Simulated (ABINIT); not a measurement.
# NaHO (R3m): G0W0 in ABINIT against the screening cutoff in the self-energy, part 2 of 2

How does the gap of NaHO (R3m) converge in the screening cutoff in the self-energy?

ABINIT 10.8.3; LDA and many-body steps on it, plane waves. Known limits of the many-body steps: not at the basis limit; coarse k mesh.

So far. Step 2 (Screening, 4×4×4 mesh, 59 bands, screening to 176.9 eV): Local fields lower ε∞ by 9 %. On a Γ-centred mesh this coarse the value itself is usually too large, while a short band sum pulls it down. Step 5 (2.3 Ha): The gap on the mesh goes from 3.07 eV to 6.19 eV, a correction of +3.11 eV.

### 6. 3.2 Ha

Level of this step: G0W0 on LDA, plane waves, norm-conserving pseudopotentials (ABINIT).

run.abi

```
acell 3*1.0 Angstrom
rprim 
  1.905653384186 1.100229494321 2.540512334809
  -1.905653384186 1.100229494321 2.540512334809
  -0.000000000000 -2.200458988704 2.540512334782
ntypat 3
znucl 11 1 8
natom 3
typat 1 2 3
xred 
  0.014030000000 0.014030000000 0.014030000000
  0.613306000000 0.613306000000 0.613306000000
  0.485869000000 0.485869000000 0.485869000000
pp_dirpath "pseudos"
pseudos "Na.upf, H.upf, O.upf"
ecut 38
ngkpt 4 4 4
nshiftk 1
shiftk 0 0 0
kptopt 1
chksymbreak 0
istwfk *1
occopt 1
irdwfk 1
optdriver 4
nband 59
gwcalctyp 0
ecutsigx 38
symsigma 1
nkptgw 1
kptgw 
  0.0000000000 0.0000000000 0.0000000000
bdgw 
  7 11
ecuteps 3.2
irdscr 1
ppmodel 1
indata_prefix "in"
outdata_prefix "out"
tmpdata_prefix "tmp"
```

On the command line:

```bash
> OMP_NUM_THREADS=1 mpirun -n 4 abinit run.abi > log
```

The log of the run:

```text
.Version 10.8.3 of ABINIT. v10.8.2 released Aug 2026.

 Symmetries : space group R3 m (#160); Bravais hR (rhombohedral)
[... echo of the input left out ...]
== DATASET  1 ==================================================================
-   mpi_nproc: 4, omp_nthreads: 1 (-1 if OMP is not activated)

--- !DatasetInfo
iteration_state: {dtset: 1, }
dimensions: {natom: 3, nkpt: 13, mband: 59, nsppol: 1, nspinor: 1, nspden: 1, mpw: 2428, }
cutoff_energies: {ecut:  38.0, pawecutdg:  -1.0, }
[...]
9   2.373 -10.279  -5.721  -2.923   0.867  -0.153  -8.861   1.418   3.791
       10  12.151  -7.750  -2.331  -3.494   0.868  -0.152  -6.079   1.672  13.823
       11  12.151  -7.750  -2.331  -3.494   0.868  -0.152  -6.079   1.672  13.823

== END DATASET(S) ==============================================================
================================================================================

 -outvars: echo values of variables after computation  --------
           etotal      0.0000000000E+00
            nband          59
             nkpt          13
          spgroup         160
 [... the other variables as echoed above ...]

 Calculation completed.
```

Run time: 3.8 s. Hardware: 4 MPI ranks of Arm Neoverse N1, shared host; peak memory 0.43 GiB.

This step gave:

```yaml
g0w0_gap_on_the_points_computed: 6.047 eV
starting_gap_on_the_mesh: 3.075 eV
k_of_the_valence_top: 0, 0, 0
k_of_the_conduction_bottom: 0, 0, 0
least_direct_g0w0_gap_on_the_computed_points: 6.047 eV
```

Against the run before, the gap moves by −0.141 eV.

### 7. 4.9 Ha

run.abi, as its differences from that of step 6:

```diff
@@ -34,3 +34,3 @@
   7 11
-ecuteps 3.2
+ecuteps 4.9
 irdscr 1
```

The log of the run:

```text
.Version 10.8.3 of ABINIT. v10.8.2 released Aug 2026.

 Symmetries : space group R3 m (#160); Bravais hR (rhombohedral)
[... echo of the input left out ...]
== DATASET  1 ==================================================================
-   mpi_nproc: 4, omp_nthreads: 1 (-1 if OMP is not activated)

--- !DatasetInfo
iteration_state: {dtset: 1, }
dimensions: {natom: 3, nkpt: 13, mband: 59, nsppol: 1, nspinor: 1, nspden: 1, mpw: 2428, }
cutoff_energies: {ecut:  38.0, pawecutdg:  -1.0, }
[...]
9   2.373 -10.279  -5.721  -2.838   0.865  -0.156  -8.791   1.488   3.861
       10  12.151  -7.750  -2.331  -3.470   0.868  -0.152  -6.058   1.692  13.844
       11  12.151  -7.750  -2.331  -3.470   0.868  -0.152  -6.058   1.692  13.844

== END DATASET(S) ==============================================================
================================================================================

 -outvars: echo values of variables after computation  --------
           etotal      0.0000000000E+00
            nband          59
             nkpt          13
          spgroup         160
 [... the other variables as echoed above ...]

 Calculation completed.
```

Wall time 4.3 s (4 MPI ranks); peak memory 0.45 GiB.

This step gave:

```yaml
g0w0_gap_on_the_points_computed: 6.037 eV
starting_gap_on_the_mesh: 3.075 eV
k_of_the_valence_top: 0, 0, 0
k_of_the_conduction_bottom: 0, 0, 0
least_direct_g0w0_gap_on_the_computed_points: 6.037 eV
```

Against the run before, the gap moves by −0.010 eV.

### 8. 6.5 Ha

run.abi, as its differences from that of step 7:

```diff
@@ -34,3 +34,3 @@
   7 11
-ecuteps 4.9
+ecuteps 6.5
 irdscr 1
```

The log of the run:

```text
.Version 10.8.3 of ABINIT. v10.8.2 released Aug 2026.

 Symmetries : space group R3 m (#160); Bravais hR (rhombohedral)
[... echo of the input left out ...]
== DATASET  1 ==================================================================
-   mpi_nproc: 4, omp_nthreads: 1 (-1 if OMP is not activated)

--- !DatasetInfo
iteration_state: {dtset: 1, }
dimensions: {natom: 3, nkpt: 13, mband: 59, nsppol: 1, nspinor: 1, nspden: 1, mpw: 2428, }
cutoff_energies: {ecut:  38.0, pawecutdg:  -1.0, }
[...]
9   2.373 -10.279  -5.721  -2.783   0.864  -0.158  -8.747   1.532   3.905
       10  12.151  -7.750  -2.331  -3.464   0.868  -0.152  -6.053   1.697  13.849
       11  12.151  -7.750  -2.331  -3.464   0.868  -0.152  -6.053   1.697  13.849

== END DATASET(S) ==============================================================
================================================================================

 -outvars: echo values of variables after computation  --------
           etotal      0.0000000000E+00
            nband          59
             nkpt          13
          spgroup         160
 [... the other variables as echoed above ...]

 Calculation completed.
```

Elapsed: 5.5 s, on 4 MPI ranks; peak memory 0.5 GiB; 22 s of CPU time.

This step gave:

* G0W0 gap on the points computed: 6.035 eV
* starting gap on the mesh: 3.075 eV
* k of the valence top: 0, 0, 0
* k of the conduction bottom: 0, 0, 0
* least direct G0W0 gap on the computed points: 6.035 eV

Against the run before, the gap moves by −0.002 eV.

### 9. Side by side

Times are wall times on 4 MPI ranks of Arm Neoverse N1, shared host, good to a factor of about two. A run's time includes the screening step that it read.

| run | mesh | bands | screening cutoff (eV) | DFT gap (eV) | gap on the mesh (eV) | direct (eV) | ε∞ used | time |
| --- | --- | --- | --- | --- | --- | --- | --- | --- |
| 0.7 Ha | 4×4×4 | 59 | 19 | 3.075 | 7.458 | 7.458 | 2.36 | 41 s |
| 1.3 Ha | 4×4×4 | 59 | 35.4 | 3.075 | 6.552 | 6.552 | 2.36 | 42 s |
| 2.3 Ha | 4×4×4 | 59 | 62.6 | 3.075 | 6.188 | 6.188 | 2.36 | 42 s |
| 3.2 Ha | 4×4×4 | 59 | 87.1 | 3.075 | 6.047 | 6.047 | 2.36 | 42 s |
| 4.9 Ha | 4×4×4 | 59 | 133.3 | 3.075 | 6.037 | 6.037 | 2.36 | 42 s |
| 6.5 Ha | 4×4×4 | 59 | 176.9 | 3.075 | 6.035 | 6.035 | 2.36 | 44 s |

### 10. Outcome

```
0.7 Ha       : 7.458 eV
1.3 Ha       : 6.552 eV
2.3 Ha       : 6.188 eV
3.2 Ha       : 6.047 eV
4.9 Ha       : 6.037 eV
6.5 Ha       : 6.035 eV
known limits : not at the basis limit; coarse k mesh
```

What this shows: The setting moved: screening cutoff in the self-energy. From 0.7 Ha to 6.5 Ha the gap moves by −1.42 eV. It holds to 0.03 eV from 3.2 Ha on. Bands and screening cutoff are coupled, so a series along one setting does not show full convergence. Bands and cutoff are finite, so the gap is not at the basis limit. The miss can reach some tenths of an eV and take either sign; the mesh is an error of its own. In the G0W0 runs levels were corrected at 1 k point alone, so a gap called «on the mesh» is the least over those, and an edge elsewhere would be missed. The 4×4×4 mesh is coarse for this cell, which bears on the long-range parts of exchange and screening.

[Paths, hosts, dates, memory and timing lines, banners, echoed tables and standing remarks are left out of the program output.]

[Logs are printed without paths, hosts, clocks, repeated set-up lines and the standing remarks that a program may print on its own settings, such as how far it seeks lower states.]

[Runs of the session that timed out or met a known fault of the program may be left out.]

[Hosts, paths, dates, database ids (printed as entryN), source tags and the programs' standing remarks are cut or masked in the printed files.]

[G0W0 gaps are taken among the corrected bands and points alone; a level outside them can change the order at an edge.]

[Where the unnamed code stands beside ABINIT at settings called matched, ABINIT's density can come from a denser mesh and the files from another edition; pairs whose starting gaps differed by over 0.03 eV were left out, so agreement reads better than it is.]
